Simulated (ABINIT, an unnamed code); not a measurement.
MgH2 (P4_2/mnm), treated twice.

The structure is tetragonal, space group P4_2/mnm (No. 136). The conventional cell has a = 4.517 Å, b = 4.517 Å, c = 3.020 Å, α = 90.00°, β = 90.00°, γ = 90.00°. Nearest to Mg lie 6 H at 1.95 Å. Nearest to H lie 3 Mg at 1.95 Å. Farther neighbours are not listed.

```xyz
6
Lattice="4.5168 0.0000 0.0000 0.0000 4.5168 0.0000 0.0000 0.0000 3.0205" Properties=species:S:1:pos:R:3 pbc="T T T"
Mg    0.0000    0.0000    0.0000
Mg    2.2584    2.2584    1.5102
H     1.3821    1.3821    0.0000
H     0.8763    3.6405    1.5102
H     3.1347    3.1347    0.0000
H     3.6405    0.8763    1.5102
```

The cell and positions come from the Crystallography Open Database and are kept as given unless a step says otherwise.

The first (ABINIT, G0W0 on PBE, norm-conserving files, 4×4×4 mesh, 173 bands, screening to 176.9 eV, Godby-Needs plasmon pole) moved the gap on the mesh from 3.90 eV to 5.94 eV.

**Question.** What gap does the second give (unnamed code, G0W0 on PBE, PAW, 4×4×4 mesh, 173 bands, screening to 176.87 eV, contour deformation)?

5.95 eV, that is +0.01 eV from the first. These two treatments agree here; that need not hold for other pole counts or grids.

A denser mesh or path gives a starting gap of 3.76 eV: the GW mesh misses a band edge, so its gaps are not the fundamental one.

The 4×4×4 mesh is coarse for this cell (its supercell is 12 Å along the shortest edge). The RPA ε∞ on it, from the PBE start, is 3.65; such meshes misread the long-range screening, most where the gap is narrow.

Wall times in the study that this comes from, which may hold more runs than are used here (PBE, MgH2, 6 atoms), on shared hosts:

| program | run | k-mesh | cutoff | bands | empty bands | screening cutoff | frequencies | hardware | wall time |
| --- | --- | --- | --- | --- | --- | --- | --- | --- | --- |
| unnamed code | G0W0 | 4×4×4 | 420 eV | – | 161 | 176.9 eV | contour deformation | 4 threads of Arm Neoverse V1 | 33 s |

Each time is that of one step. Some steps read the files of earlier runs, which need not all be listed here.

[Paths, hosts, dates, memory and timing lines, banners, echoed tables and standing remarks are left out of the program output.]

[Logs are printed without paths, hosts, clocks, repeated set-up lines and the standing remarks that a program may print on its own settings, such as how far it seeks lower states.]

[Runs of the session that timed out or met a known fault of the program may be left out.]

[Hosts, paths, dates, database ids (printed as entryN), source tags and the programs' standing remarks are cut or masked in the printed files.]

[G0W0 gaps are taken among the corrected bands and points alone; a level outside them can change the order at an edge.]

[Where the unnamed code stands beside ABINIT at settings called matched, ABINIT's density can come from a denser mesh and the files from another edition; pairs whose starting gaps differed by over 0.03 eV were left out, so agreement reads better than it is.]
